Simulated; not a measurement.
# Bi_Si (−1) in a 126-atom cell of Si3N4 (P6_3/m), part 2 of 2

One charge state (−1) of a substitutional impurity in Si3N4 (P6_3/m), run in a cell of 126 host atoms with 1 Si taken out and 1 Bi put in.

Plane-wave PAW DFT, PBEsol; relaxation and single points of a defect supercell at fixed charge in a uniform background.

So far: The starting structure; Relaxation, PBEsol.

## Step 3: Single point on the relaxed structure

Level of this step: plane-wave PAW DFT, PBEsol; single point of a charged defect supercell on the structure relaxed with PBEsol; PAW set soft_1.

The relaxed structure is kept and the sampling changed to a 2×2×2 shifted mesh. This run also reports how far each state near the gap is spread.

The sampling is now a 2×2×2 shifted mesh.

The input, qm1.point/input.yaml:

```yaml
crystal:
  checkpoint: "../qm1.relax.run"
  host: checkpoint
total_charge: -1
basis:
  ecutwfc: 420
  xc_grid: 2
hamiltonian:
  xc: pbesol
  pseudopotentials: { kind: paw, paw: { folder: soft_1 }, xc_functional: pbe }
kpoints:
  mp_grid: { grid: [2, 2, 2], shift: [0.5, 0.5, 0.5] }
scf:
  occupations: { method: fermi_dirac, width: 0.01 }
  max_iter: 60
output:
  forces: true
  eigenvalues: true
  charged_corrections:
    epsilon: [4.29, 4.29, 4.37]
    static_epsilon: [8.29, 8.29, 8.25]
    defect_position: [0.352834, 0.473222, 0.583333]
  eigenstates: { localisation: true }
  populations: true
  band_densities: [{ bands: [v1, v1] }, { bands: [c1, c1] }]
  write_density: true
  write_potential: true
  volumetric_format: npy
checkpoint:
  read: "../qm1.relax.run"
  write: "../qm1.point.run"
  compress: false
  write_wavefunctions: false
  write_every: 100000
```

Started as:

```console
$ dft run input.yaml --threads 4 --pin off --max-ram 15073MiB --backend cpu --events-out ev --progress --plain --runs-dir out
```

Numbers of over 12 decimals in the logs are rounded to 6 here.

What it wrote:

```text
[...]
crystal.checkpoint: the structure is that of <dir>, a `relax` run, at its step 23: its result, under pbesol at a charge of -1 e; 126 atoms read, 0 with a starting moment; crystal.structure_sha256 for this input is
[...]
Crystal: 126 atoms, lattice volume = 1318.628 Å³
Basis set: ecut = 420 eV, 25805 PW (Γ), exchange–correlation on 180×180×120 points (8 copies of the dense FFT grid, shifted against one another)
Bands: 420, of which v1, the nominal top of the filled ones, is band 294 counted from 1 (293 counted from 0)
Symmetry: 1 space group operations
[...]
k-points: 4 of 8 (time reversal used)
[...]
Stability of the state it starts from, as read at its close in the unpolarized treatment: not read negative (Ritz values of 1 − χ₀K, real part plus size of imaginary part, from 1.1 to 1.5, by its mixing steps under no symmetry)
[...]
iter 1 solved again at ethr=4.98e-8 eV; its pass at ethr=3.10e-3 eV (dr2=2.93e-4 eV) is discarded
[...]
SCF iter   4: F=-72570.250331 eV  HF=-72570.250331 eV  |F-HF|=1.39e-8  |Δ(HF+E_count)|=   2.18e-8  Δρ=1.60e-6  dr2=3.86e-8  ethr=1.70e-11  ⟨swp⟩=14.5  Hψ=12203  notcnv=0
SCF 1 converged in 4 iterations: F = -72570.250331 eV  dr2 = 3.86e-8
[...]
SCF converged after 4 iterations
Free energy (F): -72570.250331 eV
[...]
Internal energy: -72570.250331 eV  (E = F + TS)
E sigma→0 (E₀):  -72570.250331 eV
Fermi energy:    10.529575 eV
[...]
--- Forces (eV/Å), atoms counted from 1 ---
  atom   1  Si     0.00002673     0.00032307     0.00239759
  atom   2  Si     0.00528392     0.00395506    -0.00087570
  [... 41 atoms left out ...]
  atom  44  Bi    -0.00165757     0.00076656    -0.00449069
  [... 7 atoms left out ...]
  atom  52  Si     0.00033967    -0.00231051    -0.00056802
  [... 3 atoms left out ...]
  atom  56  Si    -0.00110651     0.00170010     0.00008591
  [... 5 atoms left out ...]
  atom  62  N      0.00093952     0.00470059    -0.00086303
  [... 4 atoms left out ...]
  atom  67  N     -0.00326750    -0.00222834     0.00311519
  [... 3 atoms left out ...]
  atom  71  N      0.00001618    -0.00635600     0.00120218
  [... 11 atoms left out ...]
  atom  83  N     -0.00078930    -0.00645077    -0.00006931
  [... 2 atoms left out ...]
  atom  86  Si     0.00402304     0.00254211    -0.00215541
  [... 26 atoms left out ...]
  atom 113  N      0.00091200    -0.00057274     0.00313518
  [... 13 atoms left out ...]
  max |Σ_I F_I| component: 5.44e-5 eV/Å
[...]
F Makov-Payne    = n/a  (the rows are of the electrons' constant alone; dft place-levels tells what screens the charge)
[...]
--- Band table (eV) ---
[...]
[... further k-points left out ...]
--- Löwdin populations: 126 sites ---
  site symbol       q [e]
     0     Si      2.6486
     1     Si      2.6573
  [... 41 atoms left out ...]
    43     Bi     13.7481
  [... 7 atoms left out ...]
    51     Si      2.6960
  [... 3 atoms left out ...]
    55     Si      2.6939
  [... 5 atoms left out ...]
    61      N      5.9446
  [... 4 atoms left out ...]
    66      N      5.8855
  [... 3 atoms left out ...]
    70      N      5.8929
  [... 11 atoms left out ...]
    82      N      5.8960
  [... 2 atoms left out ...]
    85     Si      2.6573
  [... 26 atoms left out ...]
   112      N      5.8928
  [... 13 atoms left out ...]
  spilling = 0.013992 (of n_electrons = 588.000000)
--- Band densities, each state counted as filled ---
  window                                       electrons  max residual (eV)  cut levels
  bands: [v1, v1]                               2.000000             1.7e-9           0
  bands: [c1, c1]                               2.000000             1.4e-4           0
```

Elapsed: 3.3 min, on 4 threads of Intel Xeon Platinum 8259CL at 2.50GHz (Skylake/Cascade Lake), shared host; peak memory 9.1 GiB.

Reading the cycles: dr2 is the Hartree energy of the density residual (eV), the measure of convergence; HF is the Harris–Foulkes estimate of the energy, which meets the free energy F at convergence.

Under PBEsol at a 2×2×2 shifted mesh the largest force component on this structure is 0.01 eV/Å.

From eigenstates.tsv, first k-point; energies on the run's zero. The participation number counts the atoms that a state is spread over, of 126; bands count from 0.

| spin | band | energy (eV) | occupation | participation | largest share on | share |
| --- | --- | --- | --- | --- | --- | --- |
| both | 288 | 7.889 | 2.00 | 33.1 | N64 | 0.09 |
| both | 289 | 7.986 | 2.00 | 54.8 | N66 | 0.05 |
| both | 290 | 8.056 | 2.00 | 26.3 | N67 | 0.12 |
| both | 291 | 8.143 | 2.00 | 21.9 | N71 | 0.13 |
| both | 292 | 8.891 | 2.00 | 2.8 | N62 | 0.58 |
| both | 293 | 9.133 | 2.00 | 2.9 | N62 | 0.57 |
| both | 294 | 11.922 | 0.00 | 6.8 | Bi44 | 0.35 |
| both | 295 | 12.626 | 0.00 | 23.9 | Bi44 | 0.16 |
| both | 296 | 12.838 | 0.00 | 50.6 | Bi44 | 0.09 |
| both | 297 | 12.879 | 0.00 | 99.1 | Si53 | 0.03 |
| both | 298 | 12.909 | 0.00 | 102.5 | Bi44 | 0.03 |

Under PBEsol at the first k-point of a 2×2×2 shifted mesh, the highest filled state is spread over 3 of 126 atoms, and the lowest empty one, 2.79 eV above it, is spread over 7 of 126 atoms.

Löwdin populations of the atoms near the centre, and their excess over far atoms of the same element, which can also hold differences between inequivalent host sites (the log counts sites from 0):

| atom | distance from the centre (Å) | electrons | excess |
| --- | --- | --- | --- |
| N62 | 1.80 | 5.945 | 0.036 |
| Bi44 | 1.83 | 13.748 | - |
| N71 | 1.91 | 5.893 | -0.016 |
| N113 | 1.91 | 5.893 | -0.016 |
| N67 | 1.97 | 5.886 | -0.023 |
| Si2 | 2.87 | 2.657 | 0.008 |
| Si86 | 2.87 | 2.657 | 0.008 |
| Si52 | 2.94 | 2.696 | 0.047 |

Smooth density of the highest filled band in the ab plane at fractional z = 0.583, through the centre, with atoms of Si and Bi and N within 0.45 Å of it.

Ten steps, logarithmic in the rise over the least value, from '0' (0.00 Å⁻³) to '9' (0.28 Å⁻³), each cell a mean:
```
0000000000000000000000000000000000000
0000000000000000000000000000000000000
0000000000000000000000000000000000000
0000000000000000000000000000000000000
0000000000000000000000000000000000000
0000000000000000000000000000000000000
0000000000000000000000000000000000000
0000000000000000000000000000000000000
0000000000000000000000000000000000000
0000000000000000000000000000000000000
0000000000000000000000000000000000000
0000000000000000000000000000000000000
0000000000000000000000000000000000000
0000000000000010000000000000000000000
0000000000014542100000000000000000000
0000000000269852110000000000000000000
0000000002589732110000000000000000000
0000000012354210000000000000000000000
0000001111110000000000000000000000000
0000001000000000000000000000000000000
0000000000000000000000000000000000000
0000000110000000000000000000000000000
0000001100000000000000000000000000000
0000000000000000000000000000000000000
```
Columns run along a (13.2 Å), rows up along b (13.2 Å). Atoms in or near the plane, at fractional coordinates: Si at (0.02, 0.81), Bi at (0.34, 0.61), Si at (0.68, 0.14), Si at (0.20, 0.22), Si at (0.53, 0.88), Si at (0.86, 0.54), Si at (0.12, 0.64), Si at (0.45, 0.31), Si at (0.79, 0.98), N at (0.00, 0.66), N at (0.33, 0.33), N at (0.67, 0.00), N at (0.19, 0.44), N at (0.54, 0.12) and more.

Smooth density of the lowest empty band in the ab plane at fractional z = 0.583, through the centre, with atoms of Si and Bi and N within 0.45 Å of it.

Values in units of 1e-2 Å⁻³, 13 rows by 16 columns, each cell a mean:
```
 0.0  0.0  0.0  0.0  0.0  0.0  0.0  0.0  0.0  0.0  0.0  0.0  0.0  0.0  0.0  0.0
 0.0  0.0  0.0  0.0  0.0  0.0  0.0  0.0  0.0  0.0  0.0  0.0  0.0  0.0  0.0  0.0
 0.0  0.0  0.0  0.0  0.0  0.0  0.0  0.0  0.0  0.0  0.0  0.0  0.0  0.0  0.0  0.0
 0.0  0.0  0.0  0.0  0.0  0.1  0.1  0.0  0.0  0.0  0.0  0.0  0.0  0.0  0.0  0.0
 0.0  0.0  0.0  0.0  0.2  2.8  0.3  0.0  0.0  0.0  0.0  0.0  0.0  0.0  0.0  0.0
 0.0  0.0  0.0  0.1  0.3  2.6 -0.1  0.0  0.0  0.0  0.0  0.0  0.0  0.0  0.0  0.0
 0.0  0.0  0.0  0.1  0.0  0.0  0.0  0.0  0.0  0.0  0.0  0.0  0.0  0.0  0.0  0.0
 0.0  0.0  0.4  0.4  0.0  0.0  0.0  0.0  0.0  0.0  0.0  0.0  0.0  0.0  0.0  0.0
 0.0  0.0  0.0  0.0  0.0  0.0  0.0  0.0  0.0  0.0  0.0  0.0  0.0  0.0  0.0  0.0
 0.0  0.0  0.0  0.0  0.0  0.0  0.0  0.0  0.0  0.0  0.0  0.0  0.0  0.0  0.0  0.0
 0.0  0.0  0.0  0.0  0.0  0.0  0.0  0.0  0.0  0.0  0.0  0.0  0.0  0.0  0.0  0.0
 0.0  0.0  0.0  0.0  0.0  0.0  0.0  0.0  0.0  0.0  0.0  0.0  0.0  0.0  0.0  0.0
 0.0  0.0  0.0  0.0  0.0  0.0  0.0  0.0  0.0  0.0  0.0  0.0  0.0  0.0  0.0  0.0
```
Columns run along a (13.2 Å), rows up along b (13.2 Å). Atoms in or near the plane, at fractional coordinates: Si at (0.02, 0.81), Bi at (0.34, 0.61), Si at (0.68, 0.14), Si at (0.20, 0.22), Si at (0.53, 0.88), Si at (0.86, 0.54), Si at (0.12, 0.64), Si at (0.45, 0.31), Si at (0.79, 0.98), N at (0.00, 0.66), N at (0.33, 0.33), N at (0.67, 0.00), N at (0.19, 0.44), N at (0.54, 0.12) and more.

Electrostatic potential energy in the ab plane at fractional z = 0.583, through the centre, with atoms of Si and Bi and N within 0.45 Å of it. With pseudopotentials it is smooth inside the atoms' cores, unlike the true potential.

Ten even steps from '0' (-41 eV) to '9' (14 eV), each cell a mean:
```
9999999999999999999887631363463589999
9999999999999999987433577863336899999
8767899999998999863552689887789999999
4324799997688999842336899999999976687
5635899730179999866643589999988510253
3468998401599999888300489999987313652
5578766668999888887435899999999889876
0254333689986434788889999999999999862
2543634788730002789999999999999988741
8732358887200005899999999999997533577
9877889986201268999999999999873462589
9999999887667899999998678999852435899
9999985237999999999951048999875544699
9999850038999999999610389999998300599
9999854699998789866667999999996225899
9999999999941145332589999999998888999
9999999877611453643799999999999999999
9999986433678853357999999999999999999
9999853643799887889999999877889999999
9999732347999999999977885323689998778
9999876556999999987301543634799962038
9999984004999999985114633357999720279
9999972148999999997788875458876656899
9999987889999999999999851026433379999
```
Columns run along a (13.2 Å; values clipped at the 3rd and 97th percentile), rows up along b (13.2 Å). Atoms in or near the plane, at fractional coordinates: Si at (0.02, 0.81), Bi at (0.34, 0.61), Si at (0.68, 0.14), Si at (0.20, 0.22), Si at (0.53, 0.88), Si at (0.86, 0.54), Si at (0.12, 0.64), Si at (0.45, 0.31), Si at (0.79, 0.98), N at (0.00, 0.66), N at (0.33, 0.33), N at (0.67, 0.00), N at (0.19, 0.44), N at (0.54, 0.12) and more.

From the caveats of place-levels on the PBEsol run of this state at a 2×2×2 shifted mesh, each cut to its opening words:

- charge −1: it parts from the run at its places by a charge that spreads by about 2.1 Å along one vector (1.5 Å or more is wide), by its potential at epsilon [4.29, 4.29, [...]

## Step 4: Outcome

```json
{"charge": "−1", "total moment": "none, the run has no spin polarisation", "energy gained in the first finished relaxation of this state as set up": "18.42 eV, from the randomly displaced start", "largest displacement from the ideal sites": "1.84 Å", "neighbours of Bi44": "N 2.15, N 2.18, N 2.18, N 2.55, Si 2.92, Si 2.92, Si 2.96, Si 2.96 Å", "move of Bi44 off its site": "1.84 Å", "highest filled state at the first k-point": "spread over 3 of 126 atoms", "lowest empty state at the first k-point": "2.79 eV above it, spread over 7 of 126 atoms"}
```

What this shows: At charge −1 the cell relaxes by 18.42 eV from its start (a figure that depends in part on that start) in its first finished relaxation; after the last one (PBEsol) atoms stand up to 1.84 Å from the ideal sites; at the first k-point the highest filled state is spread over 3 of 126 atoms and the lowest empty one lies 2.79 eV above it. place-levels (PBEsol) holds charge −1 at 0 μB, and puts (0/−1) at 0.66 eV (no change of the lowest state) above the valence top, with a gap of 4.19 eV. The energy fell by 18.419 eV from the randomly displaced start; against the sites as typed, Bi44 ends farthest off, by 1.84 Å, once the mean shift is taken out. Bi44 ends 1.83 Å from where it was put, so the defect's name tells the start alone. Against a neutral run at the same places, place-levels reads the difference in charge as wide (2.11 Å where it is widest against the cell, wide from 1.51 Å); the carrier so read can be that of either run. What this leaves open: the images are only 8.7 Å apart; PBEsol makes the gap too small and tends to spread out bound carriers; spin–orbit coupling, which can matter with heavy atoms, is left out.

[Logs are printed without paths, hosts, clocks, repeated set-up lines and the standing remarks that a program may print on its own settings, such as how far it seeks lower states.]

[Hosts, paths, dates, database ids (printed as entryN), source tags and the programs' standing remarks are cut or masked in the printed files.]

[A defect's name tells the site on which it was built; relaxed atoms can leave that site.]

[For some hosts the program warned that the k-mesh of the response run may be too coarse for force constants and the static dielectric constant; such warnings are not shown here.]
